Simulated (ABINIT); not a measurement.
## WSe2 (P6_3/mmc): Bethe-Salpeter spectra with ABINIT

How far does the k mesh set the exciton binding of WSe2 (P6_3/mmc)?

Program: ABINIT 10.8.3. Level of theory: PBE and many-body steps on it, plane waves. Results are calculated unless marked as measured.

This is a report of a sequence of runs, with most program output left out.

The database entry behind the starting cell differs from later determinations by our own check (a about 0.2 % long), so it need not match the best structure at ambient conditions.

### Step 1. The starting structure

Symmetry: P6_3/mmc, No. 194, hexagonal system. The conventional cell has a = 3.290 Å, b = 3.290 Å, c = 12.970 Å, α = 90.00°, β = 90.00°, γ = 120.00°. W has 6 Se at 2.53 Å nearest. Se has 3 W at 2.53 Å nearest. Farther neighbours and most contacts between anions are not listed.

As a file:

```cif
data_structure
_symmetry_space_group_name_H-M 'P6_3/mmc'
_symmetry_Int_Tables_number 194
_cell_length_a 3.2900
_cell_length_b 3.2900
_cell_length_c 12.9700
_cell_angle_alpha 90.000
_cell_angle_beta 90.000
_cell_angle_gamma 120.000
_cell_volume 121.58
loop_
_atom_site_label
_atom_site_type_symbol
_atom_site_symmetry_multiplicity
_atom_site_Wyckoff_symbol
_atom_site_fract_x
_atom_site_fract_y
_atom_site_fract_z
_atom_site_occupancy
W1 W 2 c 0.33333 0.66667 0.25000 1
Se1 Se 4 f 0.33333 0.66667 0.62100 1
```

The cell and positions come from the Crystallography Open Database and are kept as given unless a step says otherwise. Spin-orbit coupling is left out unless a step names it.

### Step 2. Empty states on the mesh, 3×3×1 mesh, 159 bands

This step: ABINIT 10.8.3; DFT, PBE, plane waves, norm-conserving pseudopotentials.

The sums over transitions need many empty states on a uniform mesh; this step solves for them.

Input file run.abi:

```
acell 3*1.0 Angstrom
rprim 
  3.290000000028 -0.000000000007 0.000000000000
  -1.645000000008 2.849223578479 0.000000000000
  0.000000000000 0.000000000000 12.970000000000
ntypat 2
znucl 74 34
natom 6
typat 1 1 2 2 2 2
xred 
  0.333333333333 0.666666666667 0.250000000000
  0.666666666667 0.333333333333 0.750000000000
  0.333333333333 0.666666666667 0.621000000000
  0.666666666667 0.333333333333 0.121000000000
  0.333333333333 0.666666666667 0.879000000000
  0.666666666667 0.333333333333 0.379000000000
pp_dirpath "pseudos"
pseudos "W.upf, Se.upf"
ecut 58
ngkpt 3 3 1
nshiftk 1
shiftk 0 0 0
kptopt 1
chksymbreak 0
iscf -2
irdden 1
istwfk *1
nband 159
nbdbuf 14
tolwfr 1e-09
nstep 60
prtvol 0
indata_prefix "in"
outdata_prefix "out"
tmpdata_prefix "tmp"
```

The run is started by

```sh
> OMP_NUM_THREADS=1 mpirun -n 3 abinit run.abi > log
```

It took 2.9 min on 3 MPI ranks of Arm Neoverse V1, shared host; peak memory 0.47 GiB.

This step gave:

| Property | Result |
| --- | --- |
| gap | 1.330 eV |
| k of the valence top | 0, 0, 0 |
| k of the conduction bottom | 0.3333, 0.3333, 0 |
| least direct gap | 1.524 eV |
| k points computed | 3 |
| lowest point of the top converged band, above the valence top | 35.87 eV |

On this mesh the gap is 1.330 eV.

The density comes from a self-consistent run that is not shown.

### Step 3. Screening, 3×3×1 mesh, 145 bands, screening to 98 eV

The RPA dielectric matrix is built and inverted for each q.

This step: RPA screening on PBE, plane waves, norm-conserving pseudopotentials.

run.abi, as its differences from that of step 2:

```diff
@@ -24,10 +24,11 @@
 chksymbreak 0
-iscf -2
-irdden 1
 istwfk *1
-nband 159
-nbdbuf 14
-tolwfr 1e-09
-nstep 60
-prtvol 0
+occopt 1
+irdwfk 1
+optdriver 3
+nband 145
+ecuteps 3.6
+inclvkb 2
+awtr 1
+symchi 1
 indata_prefix "in"
```

The run is started by

```sh
> OMP_NUM_THREADS=1 mpirun -n 4 abinit run.abi > log
```

Run time: 98 s. Hardware: 4 MPI ranks; peak memory 2.4 GiB.

Numbers from this step:

| Property | Result |
| --- | --- |
| ε∞ with local fields, on this mesh, along the program's q direction | 18.94 |
| the same without local fields | 21.00 |
| plasma frequency | 37.50 eV |
| plane waves in the screening matrix | 279 |

Local fields lower ε∞ by 10 %. On a Γ-centred mesh this coarse the value itself is usually too large, while a short band sum pulls it down.

### Step 4. Self-energy, 3×3×1 mesh, 145 bands, screening to 98 eV

The self-energy is evaluated for the states that the input lists, and the levels follow from it, in one-shot runs by the linearised quasiparticle equation.

This step: G0W0 on PBE, plane waves, norm-conserving pseudopotentials.

run.abi, as its differences from that of step 3:

```diff
@@ -27,8 +27,17 @@
 irdwfk 1
-optdriver 3
+optdriver 4
 nband 145
+gwcalctyp 0
+ecutsigx 58
+symsigma 1
+nkptgw 2
+kptgw 
+  0.0000000000 0.0000000000 0.0000000000
+  0.3333333333 0.3333333333 0.0000000000
+bdgw 
+  61 64
+  61 64
 ecuteps 3.6
-inclvkb 2
-awtr 1
-symchi 1
+irdscr 1
+ppmodel 1
 indata_prefix "in"
```

It took 14 s on 4 MPI ranks; peak memory 1.9 GiB.

This step gave:

```
G0W0 gap on the points computed              : 1.892 eV
starting gap on the mesh                     : 1.330 eV
k of the valence top                         : 0, 0, 0
k of the conduction bottom                   : 0.3333, 0.3333, 0
least direct G0W0 gap on the computed points : 2.155 eV
```

The gap on the mesh goes from 1.33 eV to 1.89 eV, a correction of +0.56 eV.

The gap opens by 0.562 eV; the next steps shift the empty bands rigidly by 0.562 eV. The least direct G0W0 gap is 2.155 eV, so this shift leaves the direct transitions −0.07 eV off.

### Step 5. Excitons

Optical absorption needs the electron-hole interaction, solved here in a basis of vertical transitions on the mesh.

This step: Bethe-Salpeter equation on PBE with a scissors shift, plane waves, norm-conserving pseudopotentials.

run.abi, as its differences from that of step 4:

```diff
@@ -27,17 +27,17 @@
 irdwfk 1
-optdriver 4
-nband 145
-gwcalctyp 0
-ecutsigx 58
-symsigma 1
-nkptgw 2
-kptgw 
-  0.0000000000 0.0000000000 0.0000000000
-  0.3333333333 0.3333333333 0.0000000000
-bdgw 
-  61 64
-  61 64
+optdriver 99
+bs_calctype 1
+mbpt_sciss 0.562 eV
+bs_loband 51
+nband 73
+bs_exchange_term 1
+bs_coulomb_term 11
+bs_coupling 0
+bs_algorithm 1
+bs_freq_mesh 0 8 0.05 eV
+zcut 0.15 eV
 ecuteps 3.6
+ecutwfn 29
+inclvkb 2
 irdscr 1
-ppmodel 1
 indata_prefix "in"
```

Run time: 2.3 min. Hardware: 4 MPI ranks; peak memory 0.91 GiB.

Numbers from this step:

```yaml
direct_gap_of_the_transition_levels: 2.086 eV
transitions_in_the_window: 1188
first_strong_exciton_over_a_fiftieth_of_the_strongest_listed: 1.785 eV
lowest_state: 1.785 eV
binding_of_the_lowest_state_below_the_direct_gap: 0.3007 eV
coulomb_term_of_one_mesh_cell: 0.2096 eV
```

The binding is 1.4 times the screened Coulomb term of one mesh cell (0.21 eV), so it is not shown settled.

The lowest state lies at 1.785 eV, 0.301 eV under the direct gap.

Lines within 3 meV are set at the lowest of them, and the highest group, which the list may cut short, is left out. Lines of the exciton spectrum (strongest = 100):

```csv
position (eV),lines merged,"oscillator strength, relative"
1.785,4,100
2.281,4,4.0
2.421,1,0.0
2.455,1,4.5
2.651,1,0.0
2.728,1,0.0
2.958,2,0.0
```

The ε₂ has structure finer than the step of the table below, so its rows give means over 0.25 eV, whole bins alone (the curve runs from 0 to 7.95 eV). Peaks (eV: height): BSE 1.800: 37.2, 3.700: 31.9, 5.950: 14.6, 7.350: 11.9; no electron-hole interaction 2.100: 25.9, 4.100: 31.9, 6.200: 19.4, 7.550: 11.4; Kohn-Sham, no shift 1.550: 25.8, 3.550: 31.9, 5.650: 19.4, 7.000: 11.4.

Mean over the three Cartesian directions of q; broadening 0.15 eV; transition window only. Limits: finite bands, cutoff and mesh; no spin-orbit coupling; coarse k mesh; exciton not shown settled in the k mesh. ε₂ against photon energy; means over each step:

```csv
photon energy (eV),BSE,no electron-hole interaction,"Kohn-Sham, no shift"
0.25,0.188,0.110,0.250
0.50,0.418,0.235,0.574
0.75,0.762,0.398,1.12
1.00,1.40,0.642,2.37
1.25,3.00,1.07,7.03
1.50,9.37,2.03,21.6
1.75,30.0,5.19,21.2
2.00,14.9,18.4,9.98
2.25,6.27,22.9,4.81
2.50,4.59,12.6,3.83
2.75,3.79,5.80,5.84
3.00,7.36,3.66,5.63
3.25,9.53,5.60,10.3
3.50,19.9,5.52,26.5
3.75,27.1,8.21,18.3
4.00,13.2,22.8,12.4
4.25,10.7,22.3,11.9
4.50,6.64,12.5,6.74
4.75,3.34,12.7,5.99
5.00,2.74,7.79,8.91
5.25,4.21,5.65,12.5
5.50,5.78,7.97,15.3
5.75,8.76,12.1,16.2
6.00,12.7,13.9,9.61
6.25,7.12,17.5,7.78
6.50,4.31,10.5,7.82
6.75,3.77,8.26,9.00
7.00,6.33,7.44,10.7
7.25,10.5,8.84,8.39
7.50,9.20,10.4,7.03
7.75,5.05,9.30,9.87
```

### Step 6. Triplet (no exchange term)

run.abi, as its differences from that of step 5:

```diff
@@ -30,5 +30,5 @@
 mbpt_sciss 0.562 eV
-bs_loband 51
-nband 73
-bs_exchange_term 1
+bs_loband 52
+nband 70
+bs_exchange_term 0
 bs_coulomb_term 11
@@ -36,3 +36,3 @@
 bs_algorithm 1
-bs_freq_mesh 0 8 0.05 eV
+bs_freq_mesh 0 6 0.05 eV
 zcut 0.15 eV
```

Run time: 68 s. Hardware: 4 MPI ranks; peak memory 0.81 GiB; 4.5 min of CPU time.

The lowest triplet lies at 1.653 eV; without spin-orbit coupling triplets are dark, so no spectrum is read.

### Step 7. Beyond Tamm-Dancoff

run.abi, as its differences from that of step 6:

```diff
@@ -32,5 +32,5 @@
 nband 70
-bs_exchange_term 0
+bs_exchange_term 1
 bs_coulomb_term 11
-bs_coupling 0
+bs_coupling 1
 bs_algorithm 1
```

Wall time 2 min (4 MPI ranks); peak memory 0.81 GiB; 8.1 min of CPU time.

Numbers from this step:

| Property | Result |
| --- | --- |
| direct gap of the transition levels | 2.086 eV |
| transitions in the window | 792 |
| lowest state | 1.78 eV |
| binding of the lowest state below the direct gap | 0.3057 eV |
| Coulomb term of one mesh cell | 0.2096 eV |

The binding is 1.5 times the screened Coulomb term of one mesh cell (0.21 eV), so it is not shown settled.

The lowest state lies at 1.780 eV, 0.306 eV under the direct gap.

### Step 8. RPA with local fields (no direct term)

run.abi, as its differences from that of step 7:

```diff
@@ -30,9 +30,9 @@
 mbpt_sciss 0.562 eV
-bs_loband 52
-nband 70
+bs_loband 51
+nband 73
 bs_exchange_term 1
-bs_coulomb_term 11
-bs_coupling 1
-bs_algorithm 1
-bs_freq_mesh 0 6 0.05 eV
+bs_coulomb_term 0
+bs_coupling 0
+bs_algorithm 2
+bs_freq_mesh 0 8 0.05 eV
 zcut 0.15 eV
@@ -42,2 +42,4 @@
 irdscr 1
+bs_haydock_niter 300
+bs_haydock_tol -0.02 0
 indata_prefix "in"
```

Run time: 23 s. Hardware: 4 MPI ranks; peak memory 0.81 GiB; 92 s of CPU time.

Numbers from this step:

```
direct gap of the transition levels : 2.086 eV
transitions in the window           : 1188
```

### Step 9. Model screening

run.abi, as its differences from that of step 8:

```diff
@@ -33,3 +33,3 @@
 bs_exchange_term 1
-bs_coulomb_term 0
+bs_coulomb_term 21
 bs_coupling 0
@@ -41,3 +41,4 @@
 inclvkb 2
-irdscr 1
+mdf_epsinf 18.94
+irdden 1
 bs_haydock_niter 300
```

The job ended after 2.2 min (4 MPI ranks; peak memory 0.81 GiB).

This step gave:

| Property | Result |
| --- | --- |
| direct gap of the transition levels | 2.086 eV |
| transitions in the window | 1188 |
| Coulomb term of one mesh cell | 0.2096 eV |

Mean over the three Cartesian directions of q; broadening 0.15 eV; transition window only. Limits: finite bands, cutoff and mesh; no spin-orbit coupling; coarse k mesh; exciton not shown settled in the k mesh. ε₂ against photon energy; read off at these points:

```
photon energy (eV)    BSE  no electron-hole interaction  Kohn-Sham, no shift
             0.000      0                             0                    0
             0.250  0.157                         0.109                0.247
             0.500  0.344                         0.233                0.565
             0.750  0.608                         0.394                 1.09
             1.000   1.05                         0.634                 2.26
             1.250   2.00                          1.05                 6.26
             1.500   4.83                          1.96                 24.6
             1.550   6.06                          2.27                 25.8
             1.750   19.3                          4.73                 22.9
             1.900   32.2                          10.3                 13.5
             2.000   22.8                          18.9                 9.20
             2.100   18.0                          25.9                 7.45
             2.250   11.6                          22.5                 4.52
             2.500   5.71                          11.4                 3.58
             2.750   3.65                          5.63                 6.42
             3.000   6.73                          3.45                 5.50
             3.250   7.41                          6.05                 9.48
             3.500   11.3                          5.29                 29.8
             3.550   12.4                          5.47                 31.9
             3.750   28.0                          7.65                 17.0
             3.800   32.5                          9.09                 14.5
             4.000   18.2                          23.0                 12.0
             4.100   13.7                          31.9                 12.8
             4.250   11.4                          21.7                 12.7
             4.500   8.59                          12.2                 6.62
             4.750   4.52                          13.6                 5.74
             5.000   2.64                          7.51                 8.36
             5.250   3.56                          5.26                 12.7
             5.500   4.49                          7.77                 14.9
             5.750   6.73                          13.0                 16.7
             6.000   13.0                          13.3                 9.15
             6.250   7.13                          19.0                 7.66
             6.500   4.61                          10.0                 7.82
             6.750   4.16                          8.45                 8.89
             7.000   6.94                          7.24                 11.4
             7.250   8.88                          8.99                 8.34
             7.350   10.6                          8.86                 6.84
             7.500   9.55                          10.7                 6.68
             7.750   5.18                          9.44                 10.2
```

### Step 10. Empty states on the mesh, 6×6×1 mesh, 82 bands

This step: DFT, PBE, plane waves, norm-conserving pseudopotentials.

run.abi, as its differences from that of step 9:

```diff
@@ -19,28 +19,15 @@
 ecut 58
-ngkpt 3 3 1
+ngkpt 6 6 1
 nshiftk 1
-shiftk 0 0 0
-kptopt 1
+shiftk 0.11 0.21 0.31
+kptopt 3
 chksymbreak 0
+iscf -2
+irdden 1
 istwfk *1
-occopt 1
-irdwfk 1
-optdriver 99
-bs_calctype 1
-mbpt_sciss 0.562 eV
-bs_loband 51
-nband 73
-bs_exchange_term 1
-bs_coulomb_term 21
-bs_coupling 0
-bs_algorithm 2
-bs_freq_mesh 0 8 0.05 eV
-zcut 0.15 eV
-ecuteps 3.6
-ecutwfn 29
-inclvkb 2
-mdf_epsinf 18.94
-irdden 1
-bs_haydock_niter 300
-bs_haydock_tol -0.02 0
+nband 82
+nbdbuf 6
+tolwfr 1e-09
+nstep 60
+prtvol 0
 indata_prefix "in"
```

It took 8.5 min on 4 MPI ranks; peak memory 1.2 GiB; 34 min of CPU time.

Numbers from this step:

* gap: 1.274 eV
* k of the valence top: 0.0183, 0.035, 0.31
* k of the conduction bottom: 0.185, 0.2017, 0.31
* least direct gap: 1.768 eV
* k points computed: 36
* lowest point of the top converged band, above the valence top: 8.027 eV

On this mesh the gap is 1.274 eV.

### Step 11. Denser, shifted k mesh (6×6×1)

This step: Bethe-Salpeter equation on PBE with a scissors shift, plane waves, norm-conserving pseudopotentials.

run.abi, as its differences from that of step 10:

```diff
@@ -24,10 +24,23 @@
 chksymbreak 0
-iscf -2
+istwfk *1
+occopt 1
+irdwfk 1
+optdriver 99
+bs_calctype 1
+mbpt_sciss 0.562 eV
+bs_loband 51
+nband 72
+bs_exchange_term 1
+bs_coulomb_term 21
+bs_coupling 0
+bs_algorithm 2
+bs_freq_mesh 0 8 0.05 eV
+zcut 0.15 eV
+ecuteps 3
+ecutwfn 29
+inclvkb 2
+mdf_epsinf 18.94
 irdden 1
-istwfk *1
-nband 82
-nbdbuf 6
-tolwfr 1e-09
-nstep 60
-prtvol 0
+bs_haydock_niter 300
+bs_haydock_tol -0.02 0
 indata_prefix "in"
```

Wall time 16 min (4 MPI ranks); peak memory 5.5 GiB; 64 min of CPU time.

Numbers from this step:

| Item | Value |
| --- | --- |
| direct gap of the transition levels | 2.330 eV |
| transitions in the window | 4320 |
| Coulomb term of one mesh cell | 0.1320 eV |

[end of part 1 of 2]

[Paths, hosts, dates, memory and timing lines, banners, echoed tables and standing remarks are left out of the program output.]

[Logs are printed without paths, hosts, clocks, repeated set-up lines and the standing remarks that a program may print on its own settings, such as how far it seeks lower states.]

[Runs of the session that timed out or met a known fault of the program may be left out.]

[Hosts, paths, dates, database ids (printed as entryN), source tags and the programs' standing remarks are cut or masked in the printed files.]

[G0W0 gaps are taken among the corrected bands and points alone; a level outside them can change the order at an edge.]

[Where the unnamed code stands beside ABINIT at settings called matched, ABINIT's density can come from a denser mesh and the files from another edition; pairs whose starting gaps differed by over 0.03 eV were left out, so agreement reads better than it is.]
